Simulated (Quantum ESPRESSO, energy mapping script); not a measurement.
**MnSe: a spin model with pencil and paper**

A handful of total energies of MnSe fix a spin model. One order is withheld as a test.

Calculated with Quantum ESPRESSO 7.5; PBE with U = 4 eV on Mn d, ortho-atomic projectors; plane waves, U on orthogonalised atomic orbitals unless named otherwise, collinear spin, no spin–orbit coupling.

**What experiment says.**

For MnSe, NaCl-type cubic (powder), “Structural and Magnetic Phase Transitions in MnTe-MnSe solid solutions” (2014, arxiv:1410.6562) quotes earlier work: ordering temperature (Neel temperature of cubic phase) about 130 K [literature value; sample partly (30%) converted to NiAs phase below about 270 K, stacking …].

The database entry behind the starting cell differs from later determinations by our own check (about 0.4 % short), so it need not match the best structure at ambient conditions.

**1. The starting structure**

It takes space group Fm-3m (No. 225, cubic). Conventional cell: a = 5.440 Å, b = 5.440 Å, c = 5.440 Å, α = 90.00°, β = 90.00°, γ = 90.00°. Nearest to Mn lie 6 Se at 2.72 Å. Nearest to Se lie 6 Mn at 2.72 Å. Farther neighbours and most contacts between anions are not listed.

The potential files are GBRV's for PBE; pw.x takes the functional from them.

**2. Two of the runs**

The parallel order and one order with opposed moments, in one cell and on one mesh:

Contents of pw.in:

```
&control
  calculation = 'scf'
  prefix = 'pw'
  outdir = './tmp/'
  pseudo_dir = './pseudo/'
  verbosity = 'low'
/
&system
  ibrav = 0
  nat = 4
  ntyp = 2
  ecutwfc = 45
  ecutrho = 360
  nbnd = 38
  occupations = 'smearing'
  smearing = 'fd'
  degauss = 0.00367493
  nspin = 2
  starting_magnetization(1) = 0.3000
/
&electrons
  conv_thr = 1.0e-08
  electron_maxstep = 120
  mixing_beta = 0.3
  mixing_mode = 'plain'
/
ATOMIC_SPECIES
  Mn 54.9380 Mn.upf
  Se 78.9710 Se.upf
CELL_PARAMETERS angstrom
  0.00000000 -2.72000000 -2.72000000
  -2.72000000 0.00000000 -2.72000000
  2.72000000 2.72000000 -5.44000000
ATOMIC_POSITIONS crystal
  Mn 0.50000000 0.50000000 0.50000000
  Mn 0.00000000 0.00000000 0.00000000
  Se 0.75000000 0.75000000 0.75000000
  Se 0.25000000 0.25000000 0.25000000
K_POINTS automatic
  6 6 6 0 0 0
HUBBARD {ortho-atomic}
U Mn-3d 4
```

Run with:

```bash
$ OMP_NUM_THREADS=1 mpirun -n 4 pw.x -nk 4 -in pw.in > pw.out
```

Output:

```text
Program PWSCF v.7.5 starts
[...]
unit-cell volume          =     543.2044 (a.u.)^3
     number of atoms/cell      =            4
[...]
number of electrons       =        42.00
     number of Kohn-Sham states=           38
     kinetic-energy cutoff     =      45.0000  Ry
     charge density cutoff     =     360.0000  Ry
     scf convergence threshold =      1.0E-08
[...]
xc contribution           =    -113.04756069 Ry
     ewald contribution        =    -270.97003916 Ry
     Hubbard energy            =       0.07774793 Ry
     total magnetization       =    10.00 Bohr mag/cell
     absolute magnetization    =    10.00 Bohr mag/cell
     convergence has been achieved in  11 iterations
=------------------------------------------------------------------------------=
   JOB DONE.
=------------------------------------------------------------------------------=
[key lines of the parts left out:]
!    total energy              =    -509.61785040 Ry
the Fermi energy is     9.7704 ev
```

It took 30 s on 4 MPI ranks of Arm Neoverse V2, shared host; peak memory 0.54 GiB.

Edit pw.in of step 2 so:

```diff
@@ -10,6 +10,6 @@
   nat = 4
-  ntyp = 2
+  ntyp = 3
   ecutwfc = 45
   ecutrho = 360
-  nbnd = 38
+  nbnd = 33
   occupations = 'smearing'
@@ -19,2 +19,3 @@
   starting_magnetization(1) = 0.3000
+  starting_magnetization(2) = -0.3000
 /
@@ -27,3 +28,4 @@
 ATOMIC_SPECIES
-  Mn 54.9380 Mn.upf
+  Mn1 54.9380 Mn.upf
+  Mn2 54.9380 Mn.upf
   Se 78.9710 Se.upf
@@ -34,4 +36,4 @@
 ATOMIC_POSITIONS crystal
-  Mn 0.50000000 0.50000000 0.50000000
-  Mn 0.00000000 0.00000000 0.00000000
+  Mn1 0.50000000 0.50000000 0.50000000
+  Mn2 0.00000000 0.00000000 0.00000000
   Se 0.75000000 0.75000000 0.75000000
@@ -41,2 +43,3 @@
 HUBBARD {ortho-atomic}
-U Mn-3d 4
+U Mn1-3d 4
+U Mn2-3d 4
```

Output:

```text
[banner, memory and clock lines left out]
Program PWSCF v.7.5 starts
[...]
unit-cell volume          =     543.2044 (a.u.)^3
     number of atoms/cell      =            4
[...]
number of electrons       =        42.00
     number of Kohn-Sham states=           33
     kinetic-energy cutoff     =      45.0000  Ry
     charge density cutoff     =     360.0000  Ry
[...]
The total energy is F=E-TS. E is the sum of the following terms:
     one-electron contribution =    -280.16922184 Ry
     hartree contribution      =     154.45919670 Ry
     xc contribution           =    -113.03287039 Ry
     ewald contribution        =    -270.97003916 Ry
     Hubbard energy            =       0.08867200 Ry
     total magnetization       =     0.00 Bohr mag/cell
     absolute magnetization    =     9.49 Bohr mag/cell
     convergence has been achieved in  13 iterations
[key lines of the parts left out:]
!    total energy              =    -509.62426269 Ry
the Fermi energy is     9.8163 ev
```

Run time: 32 s. Hardware: 4 MPI ranks; peak memory 0.5 GiB; 2.1 min of CPU time.

At zero occupation width the energies are -6933.70339 and -6933.79133 eV for 2 Mn atoms, so ΔE = 1000 × (-6933.79133 − (-6933.70339)) / 2 = -43.97 meV a magnetic atom.

**3. The orders used, and who is opposed**

Each order is measured in this way from the parallel run of its own cell. n counts, for a mean magnetic atom, the neighbours of each shell whose moment is opposed.

| order | ΔE (meV) | n at 3.85 Å (of 12) | n at 5.44 Å (of 6) |
| --- | --- | --- | --- |
| compensated +− in cell A | -43.97 | 6 | 6 |
| compensated +− in cell B | -13.47 | 8 | 0 |
| uncompensated ++− in cell C | ? | 5.33 | 1.33 |

Wanted: the couplings, and ΔE of the order “uncompensated ++− in cell C”.

**4. The equations**

With E = −Σ J e·e over ordered pairs of unit vectors, an atom's energy is −Σ J (z − 2n), since each opposed neighbour turns +1 into −1. Against the parallel order, ΔE = 2 Σ n J:

- 12 J₁ + 12 J₂ = -43.97
- 16 J₁ = -13.47

Cramer's rule: the determinant of the left side is D = -192; with the column of each J replaced by the energies it is D₁ = 161.6 and D₂ = 541.9. So J₁ = -0.842 meV and J₂ = -2.82 meV.

**5. The order left out**

ΔE = 10.66 × (-0.842) + 2.66 × (-2.82) = -16.48 meV.

**6. Mean-field temperature**

In the lowest order (compensated +− in cell A) a spin feels the field h = 2 J₀ m with J₀ = Σ J (z − 2n) = (-0.842) × (0) + (-2.82) × (-6) = 16.93 meV. For classical unit spins m ≈ h/3k_BT near the transition, so k_BT = 2 J₀/3 and T = 2 × 16.93 / (3 × 0.08617) = 131 K.

**7. Summary of results**

| Quantity | Value |
| --- | --- |
| J₁, Mn–Mn at 3.85 Å | -0.842 meV |
| J₂, Mn–Mn at 5.44 Å | -2.82 meV |
| ΔE predicted for the withheld order | -16.5 meV |
| ΔE of the withheld run | -22.4 meV |
| mean-field temperature by hand | 131 K |

**Reading.** The hand solution predicts -16.48 meV and the withheld run gave -22.35 meV, a miss of 5.87 meV on a scale of 44.0 meV. Farther shells, terms beyond the Heisenberg form or the mesh can cause that. A least-squares fit to all 5 orders gives -0.513, -3.00 and -0.239 meV, with a third shell at 6.66 Å that the hand model leaves out. The least-squares couplings give 139 K in mean field and 95.7 K by Monte Carlo, which keeps the fluctuations. Classical unit spins leave out the factor (S+1)/S, and mean field runs high for given couplings; the two errors pull opposite ways. This set was picked because its moments stay put and its equations are well conditioned; many sets are less well behaved. Shells left out of the hand model add to these values wherever the orders used reverse them, so each J is partly a sum. A fit with one more shell, at 7.69 Å, gives -0.37, -2.9, -0.21 and -0.47 meV and 92.9 K in mean field.

Computed beside measured:

```
                                  quantity  measured  mean field, by hand  Monte Carlo, fitted couplings
ordering temperature (classical spins) (K)       130         131 (+0.8 %)                   96 (-26.4 %)
```

Measured values from arxiv:1410.6562 (2014).

**Verdict.** For the ordering temperature, of the levels listed nearest comes mean field, by hand (+0.8 %, good agreement) and farthest Monte Carlo, fitted couplings (-26.4 %, fair agreement). No cell relaxation is part of this session.

[Logs and program files are shortened in this print: banners, set-up blocks, solver, clock and traceback lines can be left out without a mark of their own.]

[Logs are printed without paths, hosts, clocks, repeated set-up lines and the standing remarks that a program may print on its own settings, such as how far it seeks lower states.]

[Hosts, paths, dates, database ids (printed as entryN), source tags and the programs' standing remarks are cut or masked in the printed files.]

[Where a cell is said to come from a database of computed structures, the database is the Materials Project.]
